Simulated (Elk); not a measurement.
**CaO (Fm-3m): optical spectra by all-electron TDDFT kernels and BSE**

Can a cheap TDDFT kernel stand in for the Bethe-Salpeter equation in CaO (Fm-3m)?

Calculated with Elk 11.2.3 (patched build); PBE with a scissors shift, linear response and BSE, all-electron APW+lo.

### 1. Starting point

Symmetry: Fm-3m, No. 225, cubic system. The conventional cell has a = 4.807 Å, b = 4.807 Å, c = 4.807 Å, α = 90.00°, β = 90.00°, γ = 90.00°. Ca has 6 O at 2.40 Å nearest. Nearest to O lie 6 Ca at 2.40 Å. Farther neighbours and most contacts between anions are not listed.

The cell and positions are those that the Materials Project relaxed with its own functionals (PBE, PBE+U or r2SCAN), kept fixed.

### 2. Ground state

The input, elk.in:

```
tasks
  0

xctype
  20

rgkmax
  8.5

gmaxvr
  18.0

lmaxapw
  10

lmaxo
  8

nxlo
  2

lorbcnd
  .true.

autolinengy
  .true.

tshift
  .false.

ngridk
  8 8 8

swidth
  0.0005

maxscl
  80

sppath
  './'

avec
  -0.0000000000 4.5420619907 4.5420619907
  4.5420619907 -0.0000000000 4.5420619907
  4.5420619907 4.5420619907 -0.0000000000

atoms
  2
  'Ca.in'
  1
  0.0000000000 0.0000000000 0.0000000000
  'O.in'
  1
  0.5000000000 0.5000000000 0.5000000000
```

Command:

```sh
$ OMP_NUM_THREADS=4 elk > log
```

Numbers of over 12 decimals in the logs are rounded to 6 here.

The log of the run:

```text
┌─────────────────────────┐
│ Elk code version 11.2.3 │
└─────────────────────────┘

All units are atomic (Hartree, Bohr, etc.)

┌─────────────────────────────────────────────────┐
│ Ground-state run starting from atomic densities │
└─────────────────────────────────────────────────┘

Lattice vectors :
  -0.000000000       4.542061991       4.542061991
   4.542061991      -0.000000000       4.542061991
   4.542061991       4.542061991      -0.000000000

Reciprocal lattice vectors :
 -0.6916666175      0.6916666175      0.6916666175
  0.6916666175     -0.6916666175      0.6916666175
  0.6916666175      0.6916666175     -0.6916666175

Unit cell volume      :    187.4084494
Brillouin zone volume :    1.323580736

Muffin-tin inner radius fraction :   0.1000000000E-01

Nuclei treated as point charges

Species : 1 (Ca)
 parameters loaded from : Ca.in
 name : calcium
 nuclear charge    :   -20.00000000
 electronic charge :    20.00000000
 atomic mass :    73057.72475
 muffin-tin radius :    2.400000000
 number of radial points in muffin-tin :    993
 inner part over the whole radius :   0.9970789793E-02
 number on inner part of muffin-tin    :    698
 approximate nuclear radius :   0.6614485811E-04
 number of mesh points to nuclear radius :    321
 atomic positions (lattice), magnetic fields (Cartesian) :
  1 :   0.00000000  0.00000000  0.00000000    0.00000000  0.00000000  0.00000000

Species : 2 (O)
 parameters loaded from : O.in
 name : oxygen
 nuclear charge    :   -8.000000000
 electronic charge :    8.000000000
 atomic mass :    29165.12205
 muffin-tin radius :    1.800000000
 number of radial points in muffin-tin :    593
 inner part over the whole radius :   0.9958443124E-02
 number on inner part of muffin-tin    :    408
 approximate nuclear radius :   0.5115538663E-04
 number of mesh points to nuclear radius :    173
 atomic positions (lattice), magnetic fields (Cartesian) :
  1 :   0.50000000  0.50000000  0.50000000    0.00000000  0.00000000  0.00000000

Total number of atoms per unit cell :    2
Total muffin-tin volume :    82.33486027
 ratio of muffin-tin to unit cell volume :   0.4393337682

Spin treatment :
 spin-unpolarised

Number of Bravais lattice symmetries :   48
Number of crystal symmetries         :   48
Crystal has inversion symmetry
Real symmetric eigensolver will be used

k-point grid :      8     8     8
k-point offset :    0.000000000       0.000000000       0.000000000
k-point set is reduced with full crystal symmetry group
Total number of k-points :       29

Muffin-tin radius times maximum |G+k| :    8.500000000
 using average radius
Maximum |G+k| for APW functions       :    4.047619048
Maximum (1/2)|G+k|²                   :    8.191609977
Maximum |G| for potential and density :    18.00000000
Constant for pseudocharge density :   11
 order of it for each species :   18  18
[...]
│ Loop number : 1 │
└─────────────────┘

Energies :
 Fermi                       :    -0.50486148400873E-01
 sum of occupied eigenvalues :     -435.62515913831
 electron kinetic            :      762.39435792859
 core electron kinetic       :      699.40019227539
 Coulomb                     :     -1473.3185896222
 Coulomb potential           :     -1134.8395480079
 nuclear-nuclear             :     -136.28669812687
 electron-nuclear            :     -1543.1503777638
 Hartree                     :      206.11848626851
 Madelung                    :     -905.89881561823
 xc potential                :     -63.179969059025
 exchange                    :     -44.022717135507
 correlation                 :     -1.093830
 electron entropic           :    -0.98866027538109E-12
 total energy                :     -756.04077919716

Difference between fixed linearisation and Fermi energies (dlefe) :  -0.3699834302E-01

Density of states at Fermi energy :   0.2000006725E-06
 (states/Hartree/unit cell)

Estimated indirect band gap :   0.2379004252
 from k-point 1 to k-point 21
Estimated direct band gap   :   0.2460670668
 at k-point 21

Charges :
 core                        :    12.00000000
 valence                     :    16.00000000
 interstitial                :    1.722964855
 muffin-tins (core leakage)
  species : 1 (Ca)
   atom 1                    :    18.08629890     ( -0.1985728773E-06)
  species : 2 (O)
   atom 1                    :    8.190736249     ( -0.2728994168E-06)
 total in muffin-tins        :    26.27703515
 total calculated charge     :    27.99989680
 total charge                :    28.00000000
 error                       :   0.1031985919E-03

[... loops left out ...]

┌──────────────────┐
│ Loop number : 16 │
└──────────────────┘

Energies :
 Fermi                       :     0.171833
 sum of occupied eigenvalues :     -431.50704370034
 electron kinetic            :      760.92302860998
 core electron kinetic       :      699.24518272879
 Coulomb                     :     -1471.9009384746
 Coulomb potential           :     -1134.4729327693
 nuclear-nuclear             :     -136.28669812687
 electron-nuclear            :     -1540.5746680200
 Hartree                     :      204.96042767228
 Madelung                    :     -904.66447208991
 xc potential                :     -57.957139540988
 exchange                    :     -43.724795908501
 correlation                 :     -1.098625
 electron entropic           :    -0.97928131190411E-12
 total energy                :     -755.80133060073

Difference between fixed linearisation and Fermi energies (dlefe) :  -0.5114000737E-01

Density of states at Fermi energy :   0.2000013263E-06
 (states/Hartree/unit cell)

Estimated indirect band gap :   0.1344300374
 from k-point 1 to k-point 21
Estimated direct band gap   :   0.1482396131
 at k-point 21

Charges :
 core                        :    12.00000000
 valence                     :    16.00000000
 interstitial                :    2.020404630
 muffin-tins (core leakage)
  species : 1 (Ca)
   atom 1                    :    18.28844889     ( -0.1985549201E-06)
  species : 2 (O)
   atom 1                    :    7.691146477     ( -0.2724984349E-06)
 total in muffin-tins        :    25.97959537
 total calculated charge     :    27.99991262
 total charge                :    28.00000000
 error                       :   0.8738154823E-04

┌──────────────────────────────┐
│ Self-consistent loop stopped │
└──────────────────────────────┘

Wrote STATE.OUT
```

Run time: 8.8 s. Hardware: 4 threads of Arm Neoverse V2, shared host; peak memory 0.13 GiB.

Gap 3.66 eV, least direct gap 4.03 eV on this mesh.

### 3. TB09 potential

The TB09 potential is fitted to give wider gaps than a GGA at the cost of a density functional; the difference of the two least direct gaps sets the scissors shift.

Changes to elk.in since step 2:

```diff
@@ -4,3 +4,3 @@
 xctype
-  20
+  100 208 12
 
@@ -18,9 +18,3 @@
 
-nxlo
-  2
-
 lorbcnd
-  .true.
-
-autolinengy
   .true.
@@ -37,3 +31,12 @@
 maxscl
-  80
+  35
+
+mixtype
+  3
+
+epspot
+  1.e-5
+
+epsengy
+  1.0
```

Command:

```sh
$ OMP_NUM_THREADS=4 elk > log
```

The log of the run:

```text
┌─────────────────────────┐
│ Elk code version 11.2.3 │
└─────────────────────────┘

All units are atomic (Hartree, Bohr, etc.)

┌─────────────────────────────────────────────────┐
│ Ground-state run starting from atomic densities │
└─────────────────────────────────────────────────┘

Lattice vectors :
  -0.000000000       4.542061991       4.542061991
   4.542061991      -0.000000000       4.542061991
   4.542061991       4.542061991      -0.000000000

Reciprocal lattice vectors :
 -0.6916666175      0.6916666175      0.6916666175
[...]
valence                     :    16.00000000
 interstitial                :    1.843429379
 muffin-tins (core leakage)
  species : 1 (Ca)
   atom 1                    :    18.25855740     ( -0.2005645481E-06)
  species : 2 (O)
   atom 1                    :    7.898013223     ( -0.2742247069E-06)
 total in muffin-tins        :    26.15657062
 total calculated charge     :    27.99989474
 total charge                :    28.00000000
 error                       :   0.1052586185E-03

Tran-Blaha '09 constant c :    1.411243613

┌──────────────────────────────┐
│ Self-consistent loop stopped │
└──────────────────────────────┘

Wrote STATE.OUT
[key lines of the parts left out:]
total energy                :     -710.66127175295
```

The job ended after 31 s (4 threads; peak memory 0.14 GiB).

Gap 5.55 eV, least direct gap 5.87 eV on this mesh. The potential's own target was not met, but the gap had settled. The shift taken is 1.833 eV.

### 4. Shifted mesh for spectra

Spectra converge faster on a mesh shifted off the symmetry points, so the states are solved again there.

Changes to elk.in since step 3:

```diff
@@ -4,3 +4,3 @@
 xctype
-  100 208 12
+  20
 
@@ -18,3 +18,9 @@
 
+nxlo
+  2
+
 lorbcnd
+  .true.
+
+autolinengy
   .true.
@@ -25,3 +31,3 @@
 ngridk
-  8 8 8
+  4 4 4
 
@@ -31,12 +37,9 @@
 maxscl
-  35
+  80
 
-mixtype
-  3
+vkloff
+  0.05 0.15 0.25
 
-epspot
-  1.e-5
-
-epsengy
-  1.0
+nempty
+  10
```

Command:

```sh
$ OMP_NUM_THREADS=4 elk > log
```

The log of the run:

```text
┌─────────────────────────┐
│ Elk code version 11.2.3 │
└─────────────────────────┘

All units are atomic (Hartree, Bohr, etc.)

┌─────────────────────────────────────────────────┐
│ Ground-state run starting from atomic densities │
└─────────────────────────────────────────────────┘

Lattice vectors :
  -0.000000000       4.542061991       4.542061991
   4.542061991      -0.000000000       4.542061991
   4.542061991       4.542061991      -0.000000000

Reciprocal lattice vectors :
 -0.6916666175      0.6916666175      0.6916666175
[...]
Charges :
 core                        :    12.00000000
 valence                     :    16.00000000
 interstitial                :    2.020066642
 muffin-tins (core leakage)
  species : 1 (Ca)
   atom 1                    :    18.28828630     ( -0.1985550977E-06)
  species : 2 (O)
   atom 1                    :    7.691647060     ( -0.2724979686E-06)
 total in muffin-tins        :    25.97993336
 total calculated charge     :    27.99991741
 total charge                :    28.00000000
 error                       :   0.8258933863E-04

┌──────────────────────────────┐
│ Self-consistent loop stopped │
└──────────────────────────────┘

Wrote STATE.OUT
[key lines of the parts left out:]
total energy                :     -755.80125544442
```

Elapsed: 15 s, on 4 threads; peak memory 0.14 GiB.

Gap 3.73 eV, least direct gap 4.10 eV on this mesh.

### 5. Independent particles

The simplest spectrum: a sum over transitions, no local fields.

Changes to elk.in since step 4:

```diff
@@ -1,3 +1,4 @@
 tasks
-  0
+  120
+  121
 
@@ -33,8 +34,2 @@
 
-swidth
-  0.0005
-
-maxscl
-  80
-
 vkloff
@@ -44,2 +39,20 @@
   10
+
+swidth
+  0.00551
+
+scissor
+  0.06738
+
+gmaxrf
+  2.5
+
+wplot
+  297 100 0
+  0.0 0.5464
+
+optcomp
+  1 1
+  2 2
+  3 3
```

Command:

```sh
$ OMP_NUM_THREADS=4 elk > log
```

The log of the run:

```text
┌─────────────────────────────────┐
│ Elk code version 11.2.3 started │
└─────────────────────────────────┘

Info(readinput): the functional depends on the density's gradient
 muffin-tin radial points multiplied by    2.00000
 (not where nrmtscf is given)

┌────────────────────┐
│ Current task : 120 │
└────────────────────┘

Info(genpmat): 1 of 64 k-points
Info(genpmat): 2 of 64 k-points
[... further progress lines ...]

Info(writepmat):
 momentum matrix elements written to file PMAT.OUT

┌────────────────────┐
│ Current task : 121 │
└────────────────────┘
Info(dielectric): 1 of 64 k-points
Info(dielectric): 2 of 64 k-points
[... further progress lines ...]

Info(dielectric):
 dielectric tensor written to EPSILON_ij.OUT
 optical conductivity written to SIGMA_ij.OUT
 for components
  i = 1, j = 1
  i = 2, j = 2
  i = 3, j = 3

┌──────────────────┐
│ Elk code stopped │
└──────────────────┘
```

It took 1.1 s on 4 threads; peak memory 0.1 GiB; 3.5 s of CPU time.

ε(0) = 3.43, tallest peak 6.99 at 11.26 eV.

### 6. RPA with local fields

Local fields come in through the Hartree kernel.

Changes to elk.in since step 5:

```diff
@@ -1,4 +1,3 @@
 tasks
-  120
-  121
+  320
 
@@ -47,3 +46,3 @@
 gmaxrf
-  2.5
+  1.5
 
@@ -57,2 +56,5 @@
   3 3
+
+fxctype
+  1
```

Command:

```sh
$ OMP_NUM_THREADS=4 elk > log
```

The log of the run:

```text
┌─────────────────────────────────┐
│ Elk code version 11.2.3 started │
└─────────────────────────────────┘

Info(readinput): the functional depends on the density's gradient
 muffin-tin radial points multiplied by    2.00000
 (not where nrmtscf is given)

┌────────────────────┐
│ Current task : 320 │
└────────────────────┘
Info(tddftlr): 1 of 64 k-points
Info(tddftlr): 2 of 64 k-points
[... further progress lines ...]

Info(tddftlr):
 Dielectric tensor written to EPSILON_TDDFT_ij.OUT
 Inverse written to EPSINV_TDDFT_ij.OUT
 Macroscopic part written to EPSM_TDDFT_ij.OUT
 for components
  i = 1, j = 1
  i = 2, j = 2
  i = 3, j = 3

 Faraday angle parameters Δδ and Δβ written to FARADAY.OUT
 MOKE Kerr angle written to KERR_TDDFT.OUT
 Magnetic linear dichroism (MLD) spectrum written to MLD.OUT

 Note that the q-vector is zero and therefore the head of the
 tensor is a 3 × 3 matrix and the wings are 3 × ngrf matrices

┌──────────────────┐
│ Elk code stopped │
└──────────────────┘
```

Elapsed: 2.7 s, on 4 threads; peak memory 0.1 GiB.

ε(0) = 3.25, tallest peak 6.99 at 11.26 eV.

### 7. Bootstrap kernel

The bootstrap kernel is long-ranged and tied to the screening, and can bind an exciton.

Changes to elk.in since step 6:

```diff
@@ -58,3 +58,3 @@
 fxctype
-  1
+  210
```

Command:

```sh
$ OMP_NUM_THREADS=4 elk > log
```

The log of the run:

```text
┌─────────────────────────────────┐
│ Elk code version 11.2.3 started │
└─────────────────────────────────┘

Info(readinput): the functional depends on the density's gradient
 muffin-tin radial points multiplied by    2.00000
 (not where nrmtscf is given)

┌────────────────────┐
│ Current task : 320 │
└────────────────────┘
Info(tddftlr): 1 of 64 k-points
Info(tddftlr): 2 of 64 k-points
[... further progress lines ...]
Info(tddftlr): done 10 bootstrap iterations
 head of matrix v⁻¹⸍² f_xc v⁻¹⸍² :   0.2321216671
  multiplied by -4π gives α :   -2.916926897

Info(tddftlr):
 Dielectric tensor written to EPSILON_TDDFT_ij.OUT
 Inverse written to EPSINV_TDDFT_ij.OUT
 Macroscopic part written to EPSM_TDDFT_ij.OUT
 for components
  i = 1, j = 1
  i = 2, j = 2
  i = 3, j = 3

 Faraday angle parameters Δδ and Δβ written to FARADAY.OUT
 MOKE Kerr angle written to KERR_TDDFT.OUT
 Magnetic linear dichroism (MLD) spectrum written to MLD.OUT

 Note that the q-vector is zero and therefore the head of the
 tensor is a 3 × 3 matrix and the wings are 3 × ngrf matrices

┌──────────────────┐
│ Elk code stopped │
└──────────────────┘
```

Run time: 2.7 s. Hardware: 4 threads; peak memory 0.1 GiB; 9.7 s of CPU time.

ε(0) = 3.89, tallest peak 7.41 at 8.31 eV.

### 8. Adiabatic LDA kernel

A local kernel lacks the 1/q² term that binds excitons in a solid.

Changes to elk.in since step 7:

```diff
@@ -58,3 +58,3 @@
 fxctype
-  210
+  3
```

Command:

```sh
$ OMP_NUM_THREADS=4 elk > log
```

The log of the run:

```text
┌─────────────────────────────────┐
│ Elk code version 11.2.3 started │
└─────────────────────────────────┘

Info(readinput): the functional depends on the density's gradient
 muffin-tin radial points multiplied by    2.00000
 (not where nrmtscf is given)

┌────────────────────┐
│ Current task : 320 │
└────────────────────┘
Info(tddftlr): 1 of 64 k-points
Info(tddftlr): 2 of 64 k-points
[... further progress lines ...]

Info(tddftlr):
 Dielectric tensor written to EPSILON_TDDFT_ij.OUT
 Inverse written to EPSINV_TDDFT_ij.OUT
 Macroscopic part written to EPSM_TDDFT_ij.OUT
 for components
  i = 1, j = 1
  i = 2, j = 2
  i = 3, j = 3

 Faraday angle parameters Δδ and Δβ written to FARADAY.OUT
 MOKE Kerr angle written to KERR_TDDFT.OUT
 Magnetic linear dichroism (MLD) spectrum written to MLD.OUT

 Note that the q-vector is zero and therefore the head of the
 tensor is a 3 × 3 matrix and the wings are 3 × ngrf matrices

┌──────────────────┐
│ Elk code stopped │
└──────────────────┘
```

Run time: 3.4 s. Hardware: 4 threads; peak memory 0.1 GiB; 10 s of CPU time.

ε(0) = 3.35, tallest peak 7.06 at 11.26 eV.

### 9. Inverse dielectric matrix

The static inverse dielectric matrix screens the electron-hole attraction in the next steps.

Changes to elk.in since step 8:

```diff
@@ -1,3 +1,3 @@
 tasks
-  320
+  180
 
@@ -46,3 +46,3 @@
 gmaxrf
-  1.5
+  2.5
 
@@ -56,5 +56,2 @@
   3 3
-
-fxctype
-  3
```

Command:

```sh
$ OMP_NUM_THREADS=4 elk > log
```

The log of the run:

```text
┌─────────────────────────────────┐
│ Elk code version 11.2.3 started │
└─────────────────────────────────┘

Info(readinput): the functional depends on the density's gradient
 muffin-tin radial points multiplied by    2.00000
 (not where nrmtscf is given)

┌────────────────────┐
│ Current task : 180 │
└────────────────────┘

Info(epsinv): 1 of 8 q-points
Info(epsinv): 2 of 8 q-points
[... further progress lines ...]

Info(writeepsinv):
 inverse RPA dielectric function, ϵ⁻¹(G,G',q,w), written to EPSINV.OUT

┌──────────────────┐
│ Elk code stopped │
└──────────────────┘
```

Elapsed: 24 s, on 4 threads; peak memory 0.1 GiB.

### 10. BSE

Light makes an electron and a hole together. The Bethe-Salpeter equation adds their screened attraction and their exchange, in a window of bands around the gap.

Changes to elk.in since step 9:

```diff
@@ -1,3 +1,5 @@
 tasks
-  180
+  185
+  186
+  187
 
@@ -57,2 +59,8 @@
 
+nvbse
+  3
+
+ncbse
+  3
+
 sppath
```

Command:

```sh
$ OMP_NUM_THREADS=4 elk > log
```

The log of the run:

```text
┌─────────────────────────────────┐
│ Elk code version 11.2.3 started │
└─────────────────────────────────┘

Info(readinput): the functional depends on the density's gradient
 muffin-tin radial points multiplied by    2.00000
 (not where nrmtscf is given)

┌────────────────────┐
│ Current task : 185 │
└────────────────────┘

Info(writehmlbse): setting up BSE Hamiltonian matrix
Info(hmlxbse): 1 of 64 k-points
Info(hmlxbse): 2 of 64 k-points
[... further progress lines ...]

Info(writehmlbse): BSE Hamiltonian matrix written to HMLBSE.OUT

┌────────────────────┐
│ Current task : 186 │
└────────────────────┘
Info(writeevbse): diagonalising the BSE Hamiltonian matrix

Info(writeevbse):
 BSE eigenvectors and eigenvalues written to EVBSE.OUT
 BSE eigenvalues written to EIGVAL_BSE.OUT

┌────────────────────┐
│ Current task : 187 │
└────────────────────┘

Info(dielectric_bse):
 dielectric tensor written to EPSILON_BSE_ij.OUT
 for components
  i = 1, j = 1
  i = 2, j = 2
  i = 3, j = 3

┌──────────────────┐
│ Elk code stopped │
└──────────────────┘
```

It took 24 s on 4 threads; peak memory 0.11 GiB; 1.8 min of CPU time.

ε(0) = 2.68, tallest peak 5.84 at 5.86 eV; lowest state 4.943 eV.

The ε₂, BSE has structure finer than the step of the table below, so its rows give means over 0.5 eV, whole bins alone (the curve runs from 0 to 14.8 eV). Peaks (eV: height): 5.06: 5.60, 5.86: 5.84, 7.36: 5.55, 9.06: 2.87.

Broadening 0.15 eV; scissors 1.83 eV from TB09; shifted mesh; transition window only; mean of xx, yy and zz. Limits: finite bands, cutoff and mesh; coarse k mesh; exciton not shown settled in the k mesh. The ε₂, BSE by photon energy; means over each step:

| photon energy (eV) | ε₂, BSE |
| --- | --- |
| 0.5 | 0.00622 |
| 1.0 | 0.0130 |
| 1.5 | 0.0211 |
| 2.0 | 0.0315 |
| 2.5 | 0.0463 |
| 3.0 | 0.0697 |
| 3.5 | 0.113 |
| 4.0 | 0.219 |
| 4.5 | 0.731 |
| 5.0 | 3.98 |
| 5.5 | 2.81 |
| 6.0 | 4.60 |
| 6.5 | 2.27 |
| 7.0 | 3.07 |
| 7.5 | 4.50 |
| 8.0 | 2.80 |
| 8.5 | 1.83 |
| 9.0 | 2.56 |
| 9.5 | 2.13 |
| 10.0 | 1.97 |
| 10.5 | 1.20 |
| 11.0 | 0.388 |
| 11.5 | 0.264 |
| 12.0 | 0.105 |
| 12.5 | 0.0557 |
| 13.0 | 0.0403 |
| 13.5 | 0.0292 |
| 14.0 | 0.0231 |
| 14.5 | 0.0189 |

[end of part 1 of 2]

[Paths, hosts, dates, memory and timing lines, banners, echoed tables and standing remarks are left out of the program output.]

[Logs are printed without paths, hosts, clocks, repeated set-up lines and the standing remarks that a program may print on its own settings, such as how far it seeks lower states.]

[Runs of the session that timed out or met a known fault of the program may be left out.]

[Hosts, paths, dates, database ids (printed as entryN), source tags and the programs' standing remarks are cut or masked in the printed files.]
